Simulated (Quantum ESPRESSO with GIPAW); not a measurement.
# Off-centring in BaTiO3 seen by 137Ba

In the cubic cell the series varies the shift of Ti along [001] from the centre of its octahedron, all other atoms held. GIPAW with PBEsol and plane-wave PAW files from pslibrary 1.0.0 recipes (Ba spn, Ti spn, O n), cutoffs 60 and 576 Ry, a 6×6×6 mesh in every shielding run (Quantum ESPRESSO with GIPAW, a patched development version), without spin-orbit coupling. The atoms are held where the series puts them. The cells were built for this series from an entry of the Crystallography Open Database for this compound, not from a prototype; it need not be the form that is stable at ambient conditions.

One member of the series, BaTiO3 (P4mm) at 0.12 Å, as used in the shielding run:

```xyz
5
Lattice="4.0060 0.0000 0.0000 0.0000 4.0060 0.0000 0.0000 0.0000 4.0060" Properties=species:S:1:pos:R:3 pbc="T T T"
Ba    2.0030    2.0030    2.0030
Ti    0.0000    0.0000    0.1200
O     0.0000    0.0000    2.0030
O     0.0000    2.0030    0.0000
O     2.0030    0.0000    0.0000
```

| shift d (Å) | d² (Å²) | mean bond at Ba (Å) | σ_iso of Ba (ppm) |
| --- | --- | --- | --- |
| 0 | 0.0000 | 2.8327 | 4772.92 |
| 0.03 | 0.0009 | 2.8327 | 4772.59 |
| 0.06 | 0.0036 | 2.8327 | 4771.75 |
| 0.09 | 0.0081 | 2.8327 | 4770.49 |
| 0.12 | 0.0144 | 2.8327 | 4768.90 |
| 0.15 | 0.0225 | 2.8327 | ? |
| 0.18 | 0.0324 | 2.8327 | 4764.76 |
| 0.21 | 0.0441 | 2.8327 | 4762.13 |
| 0.24 | 0.0576 | 2.8327 | 4759.04 |

**Task.** Fit σ_iso of Ba against x, the square of the shift in Å²; judge whether a straight line is enough, and predict the withheld row (x = 0.0225 Å²).

1. The 8 known rows give Σx = 0.1611, Σy = 38142.58, Σx² = 0.00659907 and Σxy = 767.295621.

2. Slope b = (nΣxy − ΣxΣy)/(nΣx² − (Σx)²) = -238.63 and intercept a = (Σy − bΣx)/n = 4772.63 ppm.

3. Residuals y − a − bx, in the order of the table: +0.29, +0.18, -0.02, -0.21, -0.29, -0.14, +0.03, +0.16 ppm; r.m.s. 0.19 ppm, R² = 0.998. They bend, and a quadratic term takes much of them away: y = 4772.7679 − 267.2219 x + 528.3406 x², r.m.s. 0.11 ppm.

4. At x = 0.0225 Å², inside the fitted range, the line gives 4767.26 ppm and the parabola 4767.02 ppm.

5. The run gives 4767.01 ppm. The line misses by +0.25 ppm, the parabola by +0.01 ppm; that is within twice the r.m.s. of the parabola. Verdict: a line is not enough; the parabola both fits and predicts better.

Between neighbouring rows of the full table the slope is -3.7 ppm for 0.01 Å² of d² at the low end and -2.3 at the high end. The cubic cell has a mirror across the shift, so a quantity of the moved atom, or a mean over an element, is even in d: hence the fit against d². The macroscopic shape term is left out. It is common to all sites of a cell; for a sphere, judged roughly from the xx and yy parts of the valence susceptibility, it lies between 3.9 and 5.1 ppm in these runs.

Measured cost of this study's runs, whether or not they are used above (PBEsol, BaTiO3, 5 atoms, k-mesh 6×6×6, cutoff 60 Ry), on shared hosts:

| program | run | hardware | runs | wall time |
| --- | --- | --- | --- | --- |
| Quantum ESPRESSO's pw.x | SCF | 4 MPI ranks of Arm Neoverse V1 | 14 | 50 s to 2.1 min each |
| Quantum ESPRESSO's gipaw.x | NMR shieldings | 4 MPI ranks of Arm Neoverse V1 | 7 | 4.3 to 9.4 min each |
| Quantum ESPRESSO's pw.x | SCF | 4 MPI ranks of Arm Neoverse V2 | 4 | 61 to 91 s each |
| Quantum ESPRESSO's gipaw.x | NMR shieldings | 4 MPI ranks of Arm Neoverse V2 | 2 | 7 to 7.8 min each |

Each time is that of one step. Some steps read the files of earlier runs, which need not all be listed here.

[Logs are printed without paths, hosts, clocks, repeated set-up lines and the standing remarks that a program may print on its own settings, such as how far it seeks lower states.]

[Hosts, paths, dates, database ids (printed as entryN), source tags and the programs' standing remarks are cut or masked in the printed files.]

[This study's Quantum ESPRESSO runs used a patched development version (8.0dev).]
